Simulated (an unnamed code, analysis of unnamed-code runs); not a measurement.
**V_O-V_O (F2 centre) in Al2O3 (R-3c), charge 0**

One charge state (0) of a complex in Al2O3 (R-3c), run in a cell of 80 host atoms with 2 O taken out.

Program: the unnamed code. Level of theory: plane-wave PAW DFT, LDA; relaxation and single points of a defect supercell. Results are calculated unless marked as measured.

### Step 1. Set-up

The cell holds 78 atoms: 32 Al and 46 O. Cell: a = 10.183 Å, b = 10.183 Å, c = 10.183 Å, α = 55.3°, β = 55.3°, γ = 55.3°. It derives from Al2O3 (space group R-3c). Nearest the centre at fractional (0.451, 0.299, 0.875): Al12 at 1.50 Å, Al10 at 1.50 Å, O38 at 2.17 Å, Al51 at 2.29 Å, Al43 at 2.29 Å, O56 at 2.34 Å, O17 at 2.34 Å, O58 at 2.56 Å.

As a file:

```xyz
78
Lattice="4.7292 2.7304 8.5944 -4.7292 2.7304 8.5944 0.0000 -5.4609 8.5944" Properties=species:S:1:pos:R:3 pbc="T T T"
Al    0.0000    0.0000   10.9839
Al    0.0000    0.0000    4.5382
Al    0.0000    0.0000    8.3534
Al    0.0000    0.0000    1.9076
O    -0.9181    1.3652    7.5201
O    -0.7232   -1.4777    7.5201
O     1.6414    0.1125    7.5201
O     0.9181   -1.3652    5.3715
O    -1.6414   -0.1125    5.3715
Al    0.0000   -2.7304   15.2811
Al    0.0000   -2.7304    8.8354
Al    0.0000   -2.7304   12.6506
Al    0.0000   -2.7304    6.2048
O    -0.9181   -1.3652   11.8173
O     0.7232   -1.2527    9.6687
O    -0.7232   -4.2082   11.8173
O     1.6414   -2.6179   11.8173
O     0.9181   -4.0956    9.6687
O    -1.6414   -2.8430    9.6687
Al   -2.3646    1.3652   15.2811
Al   -2.3646    1.3652    8.8354
Al   -2.3646    1.3652   12.6506
Al   -2.3646    1.3652    6.2048
O    -3.2828    2.7304   11.8173
O    -1.6414    2.8430    9.6687
O    -3.0879   -0.1125   11.8173
O    -0.7232    1.4777   11.8173
O    -1.4465    0.0000    9.6687
O    -4.0060    1.2527    9.6687
Al   -2.3646   -1.3652   19.5783
Al   -2.3646   -1.3652   13.1325
Al   -2.3646   -1.3652   16.9478
Al   -2.3646   -1.3652   10.5020
O    -3.2828    0.0000   16.1145
O    -1.6414    0.1125   13.9659
O    -3.0879   -2.8430   16.1145
O    -0.7232   -1.2527   16.1145
O    -1.4465   -2.7304   13.9659
O    -4.0060   -1.4777   13.9659
Al    2.3646    1.3652   15.2811
Al    2.3646    1.3652    8.8354
Al    2.3646    1.3652   12.6506
Al    2.3646    1.3652    6.2048
O     1.4465    2.7304   11.8173
O     3.0879    2.8430    9.6687
O     1.6414   -0.1125   11.8173
O     4.0060    1.4777   11.8173
O     3.2828    0.0000    9.6687
O     0.7232    1.2527    9.6687
Al    2.3646   -1.3652   19.5783
Al    2.3646   -1.3652   13.1325
Al    2.3646   -1.3652   16.9478
Al    2.3646   -1.3652   10.5020
O     1.4465    0.0000   16.1145
O     3.0879    0.1125   13.9659
O     1.6414   -2.8430   16.1145
O     4.0060   -1.2527   16.1145
O     3.2828   -2.7304   13.9659
Al    0.0000    2.7304   19.5783
Al    0.0000    2.7304   13.1325
Al    0.0000    2.7304   16.9478
Al    0.0000    2.7304   10.5020
O    -0.9181    4.0956   16.1145
O     0.7232    4.2082   13.9659
O    -0.7232    1.2527   16.1145
O     1.6414    2.8430   16.1145
O     0.9181    1.3652   13.9659
O    -1.6414    2.6179   13.9659
Al    0.0000    0.0000   23.8755
Al    0.0000    0.0000   17.4297
Al    0.0000    0.0000   21.2450
Al    0.0000    0.0000   14.7992
O    -0.9181    1.3652   20.4117
O     0.7232    1.4777   18.2631
O    -0.7232   -1.4777   20.4117
O     1.6414    0.1125   20.4117
O     0.9181   -1.3652   18.2631
O    -1.6414   -0.1125   18.2631
```

Screening for the image-charge correction: ε∞ = (3.26, 3.26, 3.22), ε0 = (9.13, 9.13, 11.02), computed on the host (DFPT, PBEsol, on the LDA cell), and a cell off the functional's own equilibrium shifts the ionic part.

The cell's shortest repeat is 9.5 Å.

The run is spin-polarised, with the moment locked to 2 μB.

### Step 2. Geometry, LDA

Random displacements of about 0.05 Å break the site symmetry at the start, so that the relaxation can reach a distorted minimum if there is one. Forces are taken at the zone centre alone. The moment is locked at 2 μB to get this spin state; other moments, where tried, are runs of their own.

The input, q0_M2.relax_smeared/input.yaml:

```yaml
crystal:
  lattice:
    - [2.3646225, 1.36521545, 4.29719609]
    - [-2.3646225, 1.36521545, 4.29719609]
    - [0.0, -2.73043086, 4.2971961]
  atoms:
    - { symbol: Al, position: [0.85202445, 0.85202445, 0.85202445] }
    - { symbol: Al, position: [0.35202445, 0.35202445, 0.35202445] }
    - { symbol: Al, position: [0.64797555, 0.64797555, 0.64797555] }
    - { symbol: Al, position: [0.14797555, 0.14797555, 0.14797555] }
    - { symbol: O, position: [0.5558589, 0.9441411, 0.25] }
    - { symbol: O, position: [0.75, 0.4441411, 0.0558589] }
    - { symbol: O, position: [0.25, 0.5558589, 0.9441411] }
    - { symbol: O, position: [0.9441411, 0.25, 0.5558589] }
    - { symbol: O, position: [0.4441411, 0.0558589, 0.75] }
    - { symbol: O, position: [0.0558589, 0.75, 0.4441411] }
  supercell: [2, 2, 2]
  defects: [{ vacancy: 59 }, { vacancy: 5 }]
basis:
  ecutwfc: 420
  xc_grid: 2
hamiltonian:
  xc: lda
kpoints:
  mp_grid: { grid: [1, 1, 1] }
magnetization:
  spin_polarized: true
  initial_magnetization: 2
  spin_locking: { lock_magnetization: hard }
scf:
  occupations: { method: fermi_dirac, width: 0.01 }
  max_iter: 60
output:
  forces: true
  charged_corrections:
    epsilon: [3.26, 3.26, 3.22]
    static_epsilon: [9.13, 9.13, 11.02]
    defect_position: [0.451464, 0.298536, 0.875]
relax:
  f_tol: 0.01
  max_steps: 80
  random_displacement: { amplitude: 0.05, seed: 6577 }
checkpoint:
  write: "../q0_M2.relax_smeared.run"
  compress: false
  write_wavefunctions: true
  write_every: 100000
```

On the command line:

```
$ dft run input.yaml --threads 4 --pin off --max-ram 14131MiB --backend cpu --events-out ev --progress --plain --runs-dir out
```

Numbers of over 12 decimals in the logs are rounded to 6 here.

Log:

```text
[... repeated set-up lines and file paths are left out, and long positions are rounded to six places ...]
Engine: dft, aarch64-unknown-linux-gnu
Pseudopotentials: kind: paw
Pseudopotential: Al, paw, valence charge 3, recommended cutoff 420 eV (normal), Al.paw
Pseudopotential: O, paw, valence charge 6, recommended cutoff 420 eV (normal), O.paw
Functional definition: SPW92
  exchange = slater_x
  correlation = pw_c
Crystal: 78 atoms, lattice volume = 665.870 Å³
Basis set: ecut = 420 eV, 12965 PW (Γ), exchange–correlation on 144×144×144 points (8 copies of the dense FFT grid, shifted against one another)
Bands: 265, of which v1, the nominal top of the filled ones, is band 186 counted from 1 (185 counted from 0)
Symmetry: 1 space group operations
k-points: 1
Non-local potential: Al, projectors of the file, l = 0: 2, l = 1: 2, l = 2: 1
Non-local potential: O, projectors of the file, l = 0: 2, l = 1: 2, l = 2: 1
PAW form: soft (Blöchl's): semilocal exchange-correlation on the pseudo side does not see the compensation charge
PAW frozen core: Al, regenerated for the run's functional, and the local potential with it (the file was generated under x = pbe(κ = 0.804, μ = 0.219515), c = pbe(β = 0.066725))
PAW frozen core: O, regenerated for the run's functional, and the local potential with it (the file was generated under x = pbe(κ = 0.804, μ = 0.219515), c = pbe(β = 0.066725))
PAW one-centre angular grid: Al, 110 points (default); XC on 64 Gauss nodes
PAW one-centre angular grid: O, 110 points (default); XC on 64 Gauss nodes
Initial density: superposition of atomic densities (chi_scale 0.1, normalization cell, long waves kept (reshape's long-wave potential 0.34 eV rms))
Starting moments: Σ|m| = 2 μB on 78 of 78 sites
Initial wavefunctions: pseudopotential atomic-orbital guess
Functional: x = slater, c = lda
SCF iter   1: F=—  HF=-42103.271353 eV  |F-HF|=—  |Δ(HF+E_count)|=         —  Δρ=5.92e-2 (↑5.75e-2 ↓5.92e-2)  dr2=8.66e1  dr2_m=1.60e-1  M=2.000 μB ∫|m|=2.008 μB  β_m=0.30  ethr=3.10e-3  ⟨swp⟩=6.0  Hψ=2292  notcnv=0  defer=117
preconditioner: auto → Resta (q_TF=auto, 2.476 Å⁻¹)  ε∞=3.3  [insulator: Δε(μ)=0.779 eV  Ē_g=18.181 eV  σ=0.010 eV  W_gap=1.00  n_scr=168 (ndim 8)  ℏωp=27.8 eV  f_vac=0.000  D(μ)=0.00/eV (n_scr^D=0)  ε∞_Penn≈3.3]
spin=Collinear: Resta preconditioning applied to the charge; magnetization (m = ρ↑ − ρ↓) channel mixes plain (no charge-response kernel on spin).
SCF iter   2: F=—  HF=-42081.681918 eV  |F-HF|=—  |Δ(HF+E_count)|=    2.16e1  Δρ=2.88e-2 (↑2.79e-2 ↓2.88e-2)  dr2=2.13e1  dr2_m=8.84e-2  M=2.000 μB ∫|m|=2.009 μB  β_m=0.43  ethr=3.10e-3  ⟨swp⟩=2.0  Hψ=961  notcnv=0  defer=148
SCF iter   3: F=—  HF=-42075.193334 eV  |F-HF|=—  |Δ(HF+E_count)|=    6.49e0  Δρ=1.23e-2 (↑1.23e-2 ↓1.22e-2)  dr2=2.09e0  dr2_m=1.43e-2  M=2.000 μB ∫|m|=2.028 μB  β_m=0.68  ethr=3.10e-3  ⟨swp⟩=2.0  Hψ=811  notcnv=0  defer=148
SCF iter   4: F=—  HF=-42074.511078 eV  |F-HF|=—  |Δ(HF+E_count)|=   6.82e-1  Δρ=1.01e-3 (↑1.01e-3 ↓9.73e-4)  dr2=1.82e-2  dr2_m=1.72e-4  M=2.000 μB ∫|m|=2.020 μB  β_m=0.77  ethr=5.61e-4  ⟨swp⟩=2.5  Hψ=649  notcnv=0  defer=148
SCF iter   5: F=—  HF=-42074.509085 eV  |F-HF|=—  |Δ(HF+E_count)|=   1.99e-3  Δρ=4.81e-4 (↑4.78e-4 ↓4.81e-4)  dr2=4.24e-3  dr2_m=2.65e-5  M=2.000 μB ∫|m|=2.016 μB  β_m=0.72  ethr=4.88e-6  ⟨swp⟩=2.5  Hψ=833  notcnv=0  defer=148
SCF iter   6: F=—  HF=-42074.508375 eV  |F-HF|=—  |Δ(HF+E_count)|=   7.11e-4  Δρ=1.77e-4 (↑1.77e-4 ↓1.77e-4)  dr2=5.73e-4  dr2_m=8.00e-6  M=2.000 μB ∫|m|=2.016 μB  β_m=0.72  ethr=1.14e-6  ⟨swp⟩=2.0  Hψ=762  notcnv=0  defer=148
SCF iter   7: F=—  HF=-42074.508947 eV  |F-HF|=—  |Δ(HF+E_count)|=   5.72e-4  Δρ=4.28e-5 (↑4.28e-5 ↓4.25e-5)  dr2=4.02e-5  dr2_m=9.15e-7  M=2.000 μB ∫|m|=2.015 μB  β_m=0.84  ethr=1.54e-7  ⟨swp⟩=2.0  Hψ=671  notcnv=0  defer=148
SCF iter   8: F=—  HF=-42074.508951 eV  |F-HF|=—  |Δ(HF+E_count)|=   4.69e-6  Δρ=2.31e-5 (↑2.31e-5 ↓2.31e-5)  dr2=1.07e-5  dr2_m=2.11e-8  M=2.000 μB ∫|m|=2.015 μB  β_m=0.70  ethr=1.08e-8  ⟨swp⟩=2.0  Hψ=715  notcnv=0  defer=148
SCF iter   9: F=-42074.508949 eV  HF=-42074.508949 eV  |F-HF|=7.72e-8  |Δ(HF+E_count)|=   2.29e-6  Δρ=3.65e-6 (↑3.51e-6 ↓3.65e-6)  dr2=2.82e-7  dr2_m=3.42e-9  M=2.000 μB ∫|m|=2.015 μB  ethr=6.72e-10  ⟨swp⟩=2.0  Hψ=1642  notcnv=0
SCF 1 converged in 9 iterations: F = -42074.508949 eV  dr2 = 2.82e-7
  greatest PAW one-centre occupation: 0.864 electrons in one spin orbital (limit 2), on the O atom at site 66 (counted from 0), in its partial waves of l = 0
relax step   1: F+E_penalty+E_count = -42074.50894902 eV  Δ(F+E_penalty+E_count) = +0.000e0 eV  max|allowed force component| = 1.641e0 eV/Å  Δτ_max = 0.0000 Å  (9 SCF iters, dr2 threshold 2.50e-6 eV, accepted)
[... the SCF cycles and remarks between the steps are left out from here to the last step ...]
relax step   2: F+E_penalty+E_count = -42075.75864084 eV  Δ(F+E_penalty+E_count) = -1.250e0 eV  max|allowed force component| = 1.120e0 eV/Å  Δτ_max = 0.0633 Å  (5 SCF iters, dr2 threshold 1.00e-4 eV, accepted)
relax step   3: F+E_penalty+E_count = -42076.45577582 eV  Δ(F+E_penalty+E_count) = -6.971e-1 eV  max|allowed force component| = 8.696e-2 eV/Å  Δτ_max = 0.0671 Å  (6 SCF iters, dr2 threshold 7.84e-5 eV, accepted)
relax step   4: F+E_penalty+E_count = -42076.45774111 eV  Δ(F+E_penalty+E_count) = -1.965e-3 eV  max|allowed force component| = 8.022e-2 eV/Å  Δτ_max = 0.0356 Å  (6 SCF iters, dr2 threshold 4.73e-7 eV, accepted)
relax step   5: F+E_penalty+E_count = -42076.46159891 eV  Δ(F+E_penalty+E_count) = -3.858e-3 eV  max|allowed force component| = 4.459e-2 eV/Å  Δτ_max = 0.0171 Å  (6 SCF iters, dr2 threshold 4.02e-7 eV, accepted)
relax step   6: F+E_penalty+E_count = -42076.46191282 eV  Δ(F+E_penalty+E_count) = -3.139e-4 eV  max|allowed force component| = 1.928e-2 eV/Å  Δτ_max = 0.0056 Å  (5 SCF iters, dr2 threshold 6.14e-7 eV, accepted)
SCF iter   1: F=—  HF=-42076.461440 eV  |F-HF|=—  |Δ(HF+E_count)|=         —  Δρ=5.25e-5 (↑5.25e-5 ↓5.18e-5)  dr2=5.80e-5  dr2_m=1.26e-6  M=2.000 μB ∫|m|=2.016 μB  β_m=0.30  ethr=1.01e-7  ⟨swp⟩=5.0  Hψ=1248  notcnv=0  defer=148
SCF iter   2: F=—  HF=-42076.462048 eV  |F-HF|=—  |Δ(HF+E_count)|=   6.07e-4  Δρ=3.68e-5 (↑3.68e-5 ↓3.61e-5)  dr2=2.79e-5  dr2_m=6.73e-7  M=2.000 μB ∫|m|=2.016 μB  β_m=0.63  ethr=1.56e-8  ⟨swp⟩=1.0  Hψ=610  notcnv=0  defer=148
SCF iter   3: F=—  HF=-42076.462039 eV  |F-HF|=—  |Δ(HF+E_count)|=   8.48e-6  Δρ=7.76e-6 (↑7.76e-6 ↓7.44e-6)  dr2=1.10e-6  dr2_m=1.25e-8  M=2.000 μB ∫|m|=2.016 μB  β_m=0.60  ethr=7.50e-9  ⟨swp⟩=2.5  Hψ=661  notcnv=0  defer=148
SCF iter   4: F=—  HF=-42076.462039 eV  |F-HF|=—  |Δ(HF+E_count)|=   2.57e-7  Δρ=2.44e-6 (↑2.44e-6 ↓2.36e-6)  dr2=1.03e-7  dr2_m=1.41e-9  M=2.000 μB ∫|m|=2.016 μB  β_m=0.75  ethr=2.95e-10  ⟨swp⟩=2.5  Hψ=705  notcnv=0  defer=148
SCF iter   5: F=-42076.462039 eV  HF=-42076.462039 eV  |F-HF|=8.21e-9  |Δ(HF+E_count)|=   2.02e-8  Δρ=7.25e-7 (↑7.03e-7 ↓7.25e-7)  dr2=1.10e-8  dr2_m=5.94e-11  M=2.000 μB ∫|m|=2.016 μB  ethr=2.69e-11  ⟨swp⟩=3.0  Hψ=1248  notcnv=0
SCF 7 converged in 5 iterations: F = -42076.462039 eV  dr2 = 1.10e-8
relax step   7: F+E_penalty+E_count = -42076.46203895 eV  Δ(F+E_penalty+E_count) = -1.261e-4 eV  max|allowed force component| = 3.872e-3 eV/Å  Δτ_max = 0.0021 Å  (5 SCF iters, accepted)
NSCF: frozen V_eff on 1 k-points
the band table was solved once a step of the walk had ended and its energy, with any forces and stress, was formed, with the checks that follow a solve (2533 applications of the Hamiltonian). They found nothing against the state; [...]
SCF converged after 5 iterations
Magnetization: 2.0000 μB (187.0000 up, 185.0000 down)
Absolute magnetization: 2.0181 μB (∫|ρ↑−ρ↓|, with the PAW one-centre terms)
Spin contamination: 0.0028 ħ² per cell (⟨S²⟩ above its minimum at these occupations)
Per-site moments (μB) at R_I (Å): [(0.000301435, 0.757817), (0.044967, 0.756801), (0.000301605, 0.757805), [... 75 left out ...]
Free energy (F): -42076.462039 eV
Harris-Foulkes:  -42076.462039 eV  (|F-HF|=8.21e-9)
Internal energy: -42076.462039 eV  (E = F + TS)
E sigma→0 (E₀):  -42076.462039 eV
Fermi energy:    12.073491 (↑ 13.765833, ↓ 10.144015) eV
--- Per-component energies (eV) ---
  E_band       = 424.606553
  E_kinetic    = 9082.071409
  E_local      = -15915.088756  (includes V_loc(G=0)·N_el)
  E_nonlocal   = 2616.453791
  E_hartree    = 5929.572293
  E_xc         = -4691.349602
  E_vxc        = -5354.023507  (∫ρ·V_xc dr)
  E_paw        = -20992.076006  (= ΣΔE_a)
  E_vpaw       = -1864.074325  (= ΣTr[D̂ρ^β])
  E_aug_tail   = 0.118885  (compensation charges beyond the density's cutoff)
  E_ewald      = -18112.405370
  E_core_change = 6.241317  (= ΣΔE_core)
  E_smearing   = -0.000000  (= −TS)
  E_closure    = -0.000000  (closes the sum)
  Σ components = -42076.462039   (vs F -42076.462039, Δ=0.00e0)
--- Forces (eV/Å), atoms counted from 1 ---
  atom   1  Al    -0.00006453     0.00002265    -0.00070102
  atom   2  Al     0.00081349     0.00278181     0.00048539
  [... 7 atoms left out ...]
  atom  10  Al     0.00357930     0.00117334    -0.00016815
  [... 1 atom left out ...]
  atom  12  Al     0.00385121     0.00015363     0.00008783
  [... 4 atoms left out ...]
  atom  17  O      0.00126421    -0.00081156    -0.00227735
  [... 20 atoms left out ...]
  atom  38  O     -0.00049986    -0.00036765     0.00037623
  [... 4 atoms left out ...]
  atom  43  Al    -0.00225062     0.00236884    -0.00076379
  [... 7 atoms left out ...]
  atom  51  Al    -0.00387152    -0.00200774     0.00147487
  [... 4 atoms left out ...]
  atom  56  O      0.00056732    -0.00002060     0.00193678
  [... 1 atom left out ...]
  atom  58  O      0.00181651    -0.00039480     0.00000002
  [... 13 atoms left out ...]
  atom  72  Al     0.00105073    -0.00345710    -0.00093227
  [... 6 atoms left out ...]
  max |Σ_I F_I| component: 8.62e-6 eV/Å
--- Band table (eV) ---
  k-point 0 ↑: bands = ["-11.6893", "-10.6876", "-10.6651", "-10.5436", [... 257 left out ...] "20.3437", "20.3557", "20.4393", "20.4642"]
  k-point 0 ↓: bands = ["-11.6760", "-10.6734", "-10.6495", "-10.5263", [... 257 left out ...] "20.3830", "20.4325", "20.4698", "20.5060"]
--- Relaxed structure (7 steps of the walk, 7 accepted, 0 SCFs on fresh bases) ---
  F+E_penalty+E_count = -42076.46203895 eV   max|allowed force component| = 3.872e-3 eV/Å
  atoms:
    - { symbol: Al, position: [0.425760, 0.425791, 0.426814] }
    - { symbol: Al, position: [0.173144, 0.171690, 0.184492] }
    [... 7 atoms left out ...]
    - { symbol: Al, position: [0.425893, 0.426800, 0.922680] }
    [... 1 atom left out ...]
    - { symbol: Al, position: [0.322635, 0.323530, 0.828007] }
    [... 4 atoms left out ...]
    - { symbol: O, position: [0.470536, 0.125014, 0.778673] }
    [... 20 atoms left out ...]
    - { symbol: O, position: [0.218041, 0.531396, 0.875326] }
    [... 4 atoms left out ...]
    - { symbol: Al, position: [0.566630, 0.079658, 0.071781] }
    [... 7 atoms left out ...]
    - { symbol: Al, position: [0.669838, 0.182723, 0.678840] }
    [... 4 atoms left out ...]
    - { symbol: O, position: [0.624430, 0.278908, 0.971973] }
    [... 1 atom left out ...]
    - { symbol: O, position: [0.719156, 0.030281, 0.875323] }
    [... 13 atoms left out ...]
    - { symbol: Al, position: [0.577747, 0.576310, 0.566154] }
    [... 6 atoms left out ...]
```

Elapsed: 53 s, on 4 threads of Arm Neoverse V1, shared host; peak memory 1.3 GiB.

Relaxation path:

```
step  energy less that of the first step (eV)  largest force component (eV/Å)
   1                                   0.0000                          1.6413
   2                                  -1.2497                          1.1202
   3                                  -1.9468                          0.0870
   4                                  -1.9488                          0.0802
   5                                  -1.9526                          0.0446
   6                                  -1.9530                          0.0193
   7                                  -1.9531                          0.0039
```

The atoms that moved most (Å, from the sites as typed, ahead of the random displacement, the mean shift of all atoms taken out):

```
atom      dx      dy      dz  length
Al43  -0.059   0.011  -0.031   0.068
Al51  -0.059  -0.011   0.031   0.067
Al72   0.009   0.063  -0.013   0.065
 Al2   0.009  -0.063   0.013   0.065
  O8   0.011  -0.063  -0.010   0.064
 O67   0.011   0.062   0.010   0.064
 O14   0.023   0.000   0.032   0.040
  O5   0.023   0.000  -0.032   0.040
```

The largest force component ends at 0.0039 eV/Å, within the tolerance of 0.01 eV/Å. The energy fell by 1.95 eV, counted from the randomly displaced start.

Neighbours of the ideal centre at the end:

```
atom  distance (Å)
Al10         1.483
Al12         1.487
 O38         2.205
Al51         2.230
Al43         2.231
 O56         2.339
 O17         2.342
 O58         2.535
```

(Continued in part 2 of 2.)

[Logs are printed without paths, hosts, clocks, repeated set-up lines and the standing remarks that a program may print on its own settings, such as how far it seeks lower states.]

[Hosts, paths, dates, database ids (printed as entryN), source tags and the programs' standing remarks are cut or masked in the printed files.]

[A defect's name tells the site on which it was built; relaxed atoms can leave that site.]

[For some hosts the program warned that the k-mesh of the response run may be too coarse for force constants and the static dielectric constant; such warnings are not shown here.]
